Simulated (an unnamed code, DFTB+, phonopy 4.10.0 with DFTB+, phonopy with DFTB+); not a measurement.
## CoSi2 (Fm-3m): cheap methods against DFT phonons

What does a cheap method lose on the vibrations of CoSi2 (Fm-3m)?

Calculated with the unnamed code; DFT PBE, scalar-relativistic, plane waves, PAW (first level).

Most raw output is cut from this account.

The database entry behind the starting cell differs from later determinations by our own check (0.1 to 0.3 % short, probably kX units), so it need not match the best structure at ambient conditions.

## 1. The structure

The structure is cubic, space group Fm-3m (No. 225). The conventional cell has a = 5.356 Å, b = 5.356 Å, c = 5.356 Å, α = 90.00°, β = 90.00°, γ = 90.00°. Nearest to Co lie 8 Si at 2.32 Å. Nearest to Si lie 4 Co at 2.32 Å. Farther neighbours are not listed.

## 2. A probe with smearing

A cheap run with smearing and empty bands tells whether the crystal has a gap, which sets the smearing width and the k meshes later on.

input.yaml reads:

```yaml
crystal:
  lattice:
    - [-2.678, 0.0, 2.678]
    - [0.0, 2.678, 2.678]
    - [-2.678, 2.678, 0.0]
  atoms:
    - { symbol: Co, position: [0.0, 0.0, 0.0] }
    - { symbol: Si, position: [0.75, 0.75, 0.75] }
    - { symbol: Si, position: [0.25, 0.25, 0.25] }
kpoints:
  mp_grid: { grid: [6, 6, 6] }
hamiltonian:
  xc: pbe
scf:
  occupations: { method: gaussian, width: 0.1 }
output:
  forces: true
  stress: true
  eigenvalues: true
```

Run with:

```sh
$ dft run input.yaml --threads 2 --pin off --max-ram 5120MiB --backend cpu --events-out ev --progress --plain --runs-dir out
```

Wall time 0.23 s (2 threads of AMD EPYC 9R45, shared host); peak memory 0.34 GiB; 0.37 s of CPU time.

Worked out from the results:

```
pressure          : 0.4280 GPa
volume per atom   : 12.80 Å³
gap on the k-mesh : 0 eV
```

No gap opens on this mesh, so smearing is kept; the start stands at 0.43 GPa.

## 3. Relaxing the cell and atoms

Harmonic phonons need atoms free of forces, and the cell at zero pressure is wanted, so the reference level first brings cell and atoms to rest.

input.yaml, the sections that differ from step 2:

```yaml
kpoints:
  mp_grid: { grid: [12, 12, 12] }
output:
  forces: true
  stress: true
  eigenvalues: true
  write_density: true
  write_potential: true
  elf: true
  volumetric_format: npy
relax:
  adjacent_minimum: "off"
  f_tol: 0.005
  max_steps: 80
  cell: { stress_tol: 0.05 }
# crystal, hamiltonian, scf: as in step 2
```

Wall time 2.2 s (2 threads); peak memory 0.43 GiB.

Little changed from the start: no atom moved by 0.005 Å and no cell edge by 0.1 %.

Numbers from this step:

* pressure: 0.002497 GPa
* volume per atom: 12.83 Å³

## 4. Tight relaxation

Linear response wants forces and stress near zero, so the relaxation is tightened. Mesh or smearing change with it, which can move the cell a little.

input.yaml reads:

```yaml
crystal:
  lattice:
    - [-2.6798507343, 0.0, 2.6798507343]
    - [0.0, 2.6798507343, 2.6798507343]
    - [-2.6798507343, 2.6798507343, 0.0]
  atoms:
    - { symbol: Co, position: [0.0, 0.0, 0.0] }
    - { symbol: Si, position: [0.75, 0.75, 0.75] }
    - { symbol: Si, position: [0.25, 0.25, 0.25] }
kpoints:
  mp_grid: { grid: [12, 12, 12] }
hamiltonian:
  xc: pbe
scf:
  occupations: { method: methfessel_paxton, width: 0.15 }
output:
  forces: true
  stress: true
  eigenvalues: true
relax:
  adjacent_minimum: "off"
  f_tol: 0.001
  max_steps: 60
  cell: { stress_tol: 0.01 }
```

It took 1.6 s on 2 threads; peak memory 0.42 GiB.

Little changed from the start: no atom moved by 0.005 Å and no cell edge by 0.1 %.

Worked out from the results:

- pressure: -0.004907 GPa

The pressure is down to 0.005 GPa, small enough for phonons.

## 5. Linear response in the unnamed code

Linear response needs no supercell and no finite shift, so it serves as the reference.

input.yaml reads:

```yaml
crystal:
  lattice:
    - [-2.6798197573, 0.0, 2.6798197573]
    - [0.0, 2.6798197573, 2.6798197573]
    - [-2.6798197573, 2.6798197573, 0.0]
  atoms:
    - { symbol: Co, position: [0.0, 0.0, 0.0] }
    - { symbol: Si, position: [0.75, 0.75, 0.75] }
    - { symbol: Si, position: [0.25, 0.25, 0.25] }
kpoints:
  mp_grid: { grid: [12, 12, 12] }
hamiltonian:
  xc: pbe
scf:
  occupations: { method: methfessel_paxton, width: 0.15 }
output:
  eigenvalues: true
phonons:
  method: dfpt
  qmesh: [3, 3, 3]
  temperatures: { t_max: 1000, t_step: 50 }
  qpath:
    path:
      - [[0.0, 0.0, 0.0], [0.0, 0.5, 0.5], [0.0, 0.625, 0.375]]
      - [[-0.375, 0.375, 0.0], [0.0, 0.0, 0.0], [0.0, 0.5, 0.0], [-0.25, 0.5, 0.25], [0.0, 0.5, 0.5]]
    npoints: 12
```

Run time: 81 s. Hardware: 2 threads; peak memory 1.7 GiB; 2.6 min of CPU time.

Numbers from this step:

- sum-rule residual before enforcement: 1.17e-4 eV/Å²
- lowest frequency on the path: 0 cm⁻¹
- share of modes beyond 3i cm⁻¹ on the dense interpolated mesh: 0
- mean frequency: 278.6 cm⁻¹
- Debye temperature (second moment): 541 K
- logarithmic mean frequency: 261.1 cm⁻¹
- highest optical zone-centre mode (no LO-TO term): 331.8 cm⁻¹
- lowest optical zone-centre mode: 330.9 cm⁻¹
- lowest mode on the q mesh (acoustic ones at the zone centre apart): 99.56 cm⁻¹
- zero-point energy per atom: 51.81 meV
- heat capacity at 300 K: 21.33 J/(mol atoms K)
- vibrational entropy at 300 K: 21.25 J/(mol atoms K)

Frequencies (cm⁻¹) at each irreducible wavevector; negative means imaginary. Frequencies by wavevector:

```tsv
q (fractions)	star	mode 1	mode 2	mode 3	mode 4	mode 5	mode 6	mode 7	mode 8	mode 9
0 0 0	1	0	0	0	330.9	330.9	330.9	331.8	331.8	331.8
0 0 0.3333	8	99.56	99.56	234.9	307.9	307.9	310	350.9	350.9	361.9
0 0.3333 0.3333	6	149.8	149.8	245	280.7	280.7	284.6	369.3	369.3	373.7
0 0.3333 -0.3333	12	146.7	224	240	263.3	288.6	325.2	360.8	365.9	377.4
```

No LO-TO term; unit eigenvectors of the mass-weighted matrix. Modes at Γ, with each element's share of the kinetic energy:

```tsv
mode	frequency (cm⁻¹)	Co %	Si %
1	0.0	51	49
2	0.0	51	49
3	0.0	51	49
4	330.9	49	51
5	330.9	49	51
6	330.9	49	51
7	331.7	0	100
8	331.7	0	100
9	331.7	0	100
```

Displacements in mode 4 (330.9 cm⁻¹), the largest set to 1:
```
Co1  0.04 -0.29  0.95
Si2 -0.05  0.31 -1.00
Si3 -0.05  0.31 -1.00
```

Displacements in mode 8 (331.7 cm⁻¹), the largest set to 1:
```
Co1  0.00  0.00  0.00
Si2  0.15 -0.91  1.00
Si3 -0.15  0.91 -1.00
```

The lowest mode on the 3×3×3 mesh, acoustic ones at Γ apart, lies at 100 cm⁻¹.

## 6. Forces on displaced supercells, DFTB+ GFN1-xTB

Moving one atom of a 3×3×3 supercell by 0.03 Å and reading all forces gives a row of force constants; symmetry keeps the number of cells small. Extended tight binding keeps a minimal basis and fitted matrix elements, to save cost against DFT; its parameters were fitted to molecules.

This step: GFN1-xTB tight binding, periodic (DFTB+ 25.1).

forces.py reads:

```python
import os
import numpy as np
from ase.io import read, write
from ase.units import Rydberg
from ase.calculators.dftb import Dftb
from glob import glob

def calculator(label):
    return Dftb(label=label, directory=label, kpts={'size': (4, 4, 4), 'gamma': True}, Hamiltonian_='xTB', Hamiltonian_Method='GFN1-xTB', Hamiltonian_SCCTolerance=1e-8, Hamiltonian_MaxSCCIterations=200, Hamiltonian_Filling='Fermi { Temperature [K] = 1160 }', Hamiltonian_Mixer='Broyden { MixingParameter = 0.1 }')

forces = []
for name in sorted(glob('POSCAR-*')):
    atoms = read(name, format='vasp')
    atoms.calc = calculator(name.replace('POSCAR', 'disp'))
    forces.append(atoms.get_forces())
    print(name, 'energy', round(atoms.get_potential_energy(), 6), 'eV  largest force', round(float(abs(forces[-1]).max()), 5), 'eV/A', flush=True)
np.save('forces.npy', np.array(forces))
```

POSCAR reads:

```
Co Si
 1.0000000000000000
    -2.6798197573339388    0.0000000000000000    2.6798197573339388
     0.0000000000000000    2.6798197573339388    2.6798197573339388
    -2.6798197573339388    2.6798197573339388    0.0000000000000000
 Co  Si 
   1   2
Direct
  0.0000000000000000 -0.0000000000000000 -0.0000000000000000
  0.7500000000000001  0.7500000000000001  0.7500000000000001
  0.2500000000000000  0.2500000000000000  0.2500000000000000
```

displace.py reads:

```python
import phonopy
from phonopy.interface.calculator import read_crystal_structure, write_supercells_with_displacements
cell, info = read_crystal_structure('POSCAR', interface_mode='vasp')
ph = phonopy.Phonopy(cell, supercell_matrix=[3, 3, 3], primitive_matrix='P')
ph.generate_displacements(distance=0.03)
write_supercells_with_displacements('vasp', ph.supercell, ph.supercells_with_displacements)
ph.save('phonopy_disp.yaml')
print(len(ph.supercells_with_displacements), 'displaced supercells of', len(ph.supercell), 'atoms')
```

Run with:

```sh
$ python displace.py
$ OMP_NUM_THREADS=2 python forces.py
```

The largest force components lie between 0.28 and 0.37 eV/Å.

## 7. Force constants by phonopy, DFTB+ GFN1-xTB

Forces over shifts give the constants, symmetry fills in the rest, and the drift of the forces is removed so that the acoustic modes vanish at Γ. Only wavevectors that fit the supercell are exact.

phonons.py reads:

```python
import numpy as np
import phonopy

ph = phonopy.load('phonopy_disp.yaml', produce_fc=False, is_nac=False)
f = np.load('forces.npy')
ph.forces = f - f.mean(axis=1, keepdims=True)
ph.produce_force_constants()
ph.symmetrize_force_constants()
ph.run_mesh([3, 3, 3], is_gamma_center=True)
m = ph.get_mesh_dict()
for q, w, x in zip(m['qpoints'], m['weights'], m['frequencies']):
    print('q', np.round(q, 4), 'weight', w, 'THz', np.round(x, 3))
ph.run_mesh([15, 15, 15], is_gamma_center=True)
ph.run_thermal_properties(temperatures=[100, 300], cutoff_frequency=0.05)
for t, F, S, C in zip(*ph.thermal_properties.thermal_properties):
    print(f'T {t:.0f} K  F {F:.3f} kJ/mol  S {S:.3f} J/K/mol  Cv {C:.3f} J/K/mol')
```

Run with:

```sh
$ python phonons.py
```

Worked out from the results:

```yaml
mean_frequency: 311.6 cm⁻¹
debye_temperature_second_moment: 623 K
logarithmic_mean_frequency: 278.1 cm⁻¹
highest_optical_zone_centre_mode_no_lo_to_term: 397.0 cm⁻¹
lowest_optical_zone_centre_mode: 377.2 cm⁻¹
lowest_mode_on_the_q_mesh_acoustic_ones_at_the_zone_centre_apart: 89.78 cm⁻¹
zero_point_energy_per_atom: 57.96 meV
heat_capacity_at_300_k: 20.40 J/(mol atoms K)
vibrational_entropy_at_300_k: 20.24 J/(mol atoms K)
```

No LO-TO term; unit eigenvectors of the mass-weighted matrix. Modes at Γ, with each element's share of the kinetic energy:

```tsv
mode	frequency (cm⁻¹)	symmetry	Co %	Si %
1	0.0	T1u	51	49
2	0.0	T1u	51	49
3	0.0	T1u	51	49
4	377.2	T2g	0	100
5	377.2	T2g	0	100
6	377.2	T2g	0	100
7	397.0	T1u	49	51
8	397.0	T1u	49	51
9	397.0	T1u	49	51
```

Frequencies (cm⁻¹) at each irreducible wavevector; negative means imaginary. Frequencies by wavevector:

```tsv
q (fractions)	star	mode 1	mode 2	mode 3	mode 4	mode 5	mode 6	mode 7	mode 8	mode 9
0 0 0	1	0	0	0	377.2	377.2	377.2	397	397	397
0.3333 0 0	8	89.78	89.78	216.7	353.2	355	355	433.1	433.1	434.8
0.3333 0.3333 0	6	117.3	117.3	257.3	310.1	310.1	336.6	421.8	457.8	457.8
-0.3333 0.3333 0	12	121.2	193.8	203.1	307.3	330.5	399.8	410.2	447.2	455
```

Phonopy, no LO-TO term. Phonon branches along the path, in cm⁻¹:

```tsv
point	branch 1	branch 2	branch 3	branch 4	branch 5	branch 6	branch 7	branch 8	branch 9
Γ	0	0	0	377	377	377	397	397	397
halfway	94	94	214	323	323	356	420	446	446
X	138	138	297	298	298	311	413	469	469
halfway	135	150	260	303	310	338	414	465	467
U	128	177	226	308	318	377	414	454	461
jump to K	128	177	226	308	318	377	414	454	461
halfway	89	112	200	320	357	368	422	434	443
Γ	0	0	0	377	377	377	397	397	397
halfway	75	75	186	340	358	358	425	425	436
L	101	101	237	354	354	398	409	440	440
halfway	116	158	223	322	334	400	419	436	454
W	136	201	201	301	311	416	420	420	467
halfway	137	158	248	300	311	359	414	457	468
X	138	138	297	298	298	311	413	469	469
```

The phonon density of states has structure finer than the step of the table below, so its rows give means over 20 cm⁻¹, whole bins alone (the curve runs from -10 to 493 cm⁻¹). Peaks (cm⁻¹: height): Co 125.9: 0.0203, 223.9: 0.0205, 438.9: 0.0218; Si 110.1: 0.0106, 223.9: 0.00859, 312.4: 0.0430, 419.9: 0.0447, 438.9: 0.0478.

Phonopy on the run's constants, 19x19x19 mesh, Gaussian sigma 3.6 cm-1. Table of phonon density of states by wavenumber; means over each step; values in 1/cm⁻¹/cell:

```tsv
wavenumber (cm⁻¹)	Co	Si
0	1.2e-5	1.1e-5
20	1.8e-4	1.7e-4
40	8.1e-4	7.2e-4
60	0.00195	0.00160
80	0.00477	0.00348
100	0.0133	0.00815
120	0.0191	0.0102
140	0.0121	0.00613
160	0.00757	0.00380
180	0.00622	0.00297
200	0.00597	0.00258
220	0.0173	0.00720
240	0.00701	0.00314
260	0.00178	9.1e-4
280	5.0e-4	2.7e-4
300	2.7e-4	0.0163
320	0.00145	0.0386
340	0.00196	0.0350
360	0.00166	0.0269
380	0.00160	0.0141
400	0.00253	0.0132
420	0.0118	0.0374
440	0.0188	0.0418
460	0.0109	0.0244
480	4.6e-4	0.00104
```

Harmonic thermodynamic functions per atom, summed over the density of states scaled to three modes an atom; melting is ignored. Thermodynamic functions:

```tsv
T (K)	F_vib (meV/atom)	S (J/mol-atom/K)	C_V (J/mol-atom/K)
0	57.96	0	0
50	57.81	1.071	2.573
100	56.45	4.379	7.711
200	47.63	12.71	16.43
300	30.43	20.24	20.4
400	6.16	26.38	22.2
500	-23.88	31.45	23.13
600	-58.75	35.72	23.66
700	-97.71	39.39	23.99
800	-140.2	42.61	24.21
900	-185.9	45.47	24.36
1000	-234.4	48.04	24.47
```

The highest mode goes from 384 cm⁻¹ in the first level to 469 cm⁻¹ in the same cell, which was relaxed with PBE and not with GFN1-xTB.

## 8. Side by side: unnamed-code PBE and DFTB+ GFN1-xTB

Modes are matched by rank at each shared wavevector, so modes of unlike symmetry can be paired where their order differs.

Numbers from this step:

```
root-mean-square difference             : 54.05 cm⁻¹
largest difference                      : 88.46 cm⁻¹
root-mean-square difference on the path : 53.2 cm⁻¹
largest difference on the path          : 91.2 cm⁻¹
```

The 12 of 33 modes that differ most. Frequencies side by side:

```tsv
q (reciprocal lattice)	mode	unnamed-code PBE (cm⁻¹)	DFTB+ GFN1-xTB (cm⁻¹)
0 0 0	7	331.8	397
0 0 0	8	331.8	397
0 0 0	9	331.8	397
0 0 0.3333	7	350.9	433.1
0 0 0.3333	8	350.9	433.1
0 0 0.3333	9	361.9	434.8
0 0.3333 0.3333	7	369.3	421.8
0 0.3333 0.3333	8	369.3	457.8
0 0.3333 0.3333	9	373.7	457.8
0 0.3333 -0.3333	6	325.2	399.8
0 0.3333 -0.3333	8	365.9	447.2
0 0.3333 -0.3333	9	377.4	455
```

Lines: unnamed-code PBE. Phonon branches along the path, in cm⁻¹:

```tsv
point	branch 1	branch 2	branch 3	branch 4	branch 5	branch 6	branch 7	branch 8	branch 9
Γ	0	0	0	331	331	331	332	332	332
halfway	118	118	201	290	290	303	362	362	364
X	183	183	262	272	272	285	376	378	378
halfway	177	198	261	263	274	296	373	376	379
U	161	227	243	261	282	314	367	371	378
K	161	227	243	261	282	314	367	371	378
halfway	97	132	204	282	317	322	342	348	373
Γ	0	0	0	331	331	331	332	332	332
halfway	85	85	188	305	311	311	347	347	362
L	109	109	280	306	306	332	344	354	354
halfway	140	175	266	275	290	337	344	370	370
W	194	229	229	257	273	342	342	371	384
halfway	188	198	258	260	272	306	369	373	382
X	183	183	262	272	272	285	376	378	378
```

The same for DFTB+ GFN1-xTB:

```tsv
point	branch 1	branch 2	branch 3	branch 4	branch 5	branch 6	branch 7	branch 8	branch 9
Γ	0	0	0	377	377	377	397	397	397
X	138	138	297	298	298	311	413	469	469
U	128	177	226	308	318	377	414	454	461
K	128	177	226	308	318	377	414	454	461
Γ	0	0	0	377	377	377	397	397	397
L	101	101	237	354	354	398	409	440	440
W	136	201	201	301	311	416	420	420	467
X	138	138	297	298	298	311	413	469	469
```

Differences on the mesh leave out the acoustic modes at Γ and count each listed wavevector once.

The largest difference on the solved modes is 88.5 cm⁻¹, 23 % of the first level's highest frequency, between 369 and 458 cm⁻¹ as paired by rank.

## 9. Relaxing the cell, DFTB+ GFN1-xTB

A level has its own equilibrium cell, which is sought here; levels that aren't relaxed below take the first one's cell. 

relax.py reads:

```python
import os
import numpy as np
from ase.io import read, write
from ase.units import Rydberg
from ase.calculators.dftb import Dftb
from ase.constraints import FixSymmetry
from ase.optimize import BFGS
from ase.filters import FrechetCellFilter

def calculator(label):
    return Dftb(label=label, directory=label, kpts={'size': (12, 12, 12), 'gamma': True}, Hamiltonian_='xTB', Hamiltonian_Method='GFN1-xTB', Hamiltonian_SCCTolerance=1e-8, Hamiltonian_MaxSCCIterations=200, Hamiltonian_Filling='Fermi { Temperature [K] = 1160 }', Hamiltonian_Mixer='Broyden { MixingParameter = 0.1 }')

atoms = read('POSCAR')
atoms.set_constraint(FixSymmetry(atoms))
atoms.calc = calculator('relax')
opt = BFGS(FrechetCellFilter(atoms), trajectory='relax.traj')
if not opt.run(fmax=0.002, steps=60):
    raise RuntimeError('relaxation not converged')
print('cell', atoms.cell.cellpar().round(4), 'volume per atom', round(atoms.get_volume() / len(atoms), 4))
atoms.set_constraint()
if not os.environ.get('OMPI_COMM_WORLD_RANK', '0').strip('0'):
    write('POSCAR_relaxed', atoms, format='vasp', direct=True, parallel=False)
```

POSCAR is that of step 6.

Run with:

```sh
$ OMP_NUM_THREADS=2 python relax.py
```

The steps of the relaxation:

```tsv
step	energy less that of the first step (eV)	volume (Å³)
1	0.0000	38.49
2	-0.0460	39.13
3	-0.1026	41.07
4	-0.1021	41.31
5	-0.1020	41.33
```

```tsv
conventional cell, symmetrised	before	after	change
a (Å)	5.360	5.488	+2.4 %
b (Å)	5.360	5.488	+2.4 %
c (Å)	5.360	5.488	+2.4 %
volume (Å³/atom)	12.83	13.78	+7.4 %
```

The relaxed structure:

```xyz
3
Lattice="-2.7442 0.0000 2.7442 0.0000 2.7442 2.7442 -2.7442 2.7442 0.0000" Properties=species:S:1:pos:R:3 pbc="T T T"
Co    0.0000    0.0000    0.0000
Si   -4.1163    4.1163    4.1163
Si   -1.3721    1.3721    1.3721
```

Numbers from this step:

```yaml
volume_per_atom: 13.78 Å³
```

Its volume is 7.4 % above that of the first level.

## 10. Forces on displaced supercells, DFTB+ GFN1-xTB (own cell)

forces.py is that of step 6.

POSCAR reads:

```
Co Si
 1.0000000000000000
    -2.7442122999999996    0.0000000000000000    2.7442122999999996
     0.0000000000000000    2.7442122999999996    2.7442123000000000
    -2.7442122999999996    2.7442122999999996    0.0000000000000000
 Co  Si 
   1   2
Direct
 -0.0000000000000000  0.0000000000000000  0.0000000000000000
  0.7500000000000000  0.7500000000000000  0.7500000000000000
  0.2500000000000000  0.2500000000000001  0.2499999999999999
```

displace.py is that of step 6.

Run with:

```sh
$ python displace.py
$ OMP_NUM_THREADS=2 python forces.py
```

The largest force components lie between 0.20 and 0.26 eV/Å.

[end of part 1 of 2]

[Host names and launcher messages were left out of these logs when they were recorded.]

[Logs are printed without paths, hosts, clocks, repeated set-up lines and the standing remarks that a program may print on its own settings, such as how far it seeks lower states.]

[Hosts, paths, dates, database ids (printed as entryN), source tags and the programs' standing remarks are cut or masked in the printed files.]
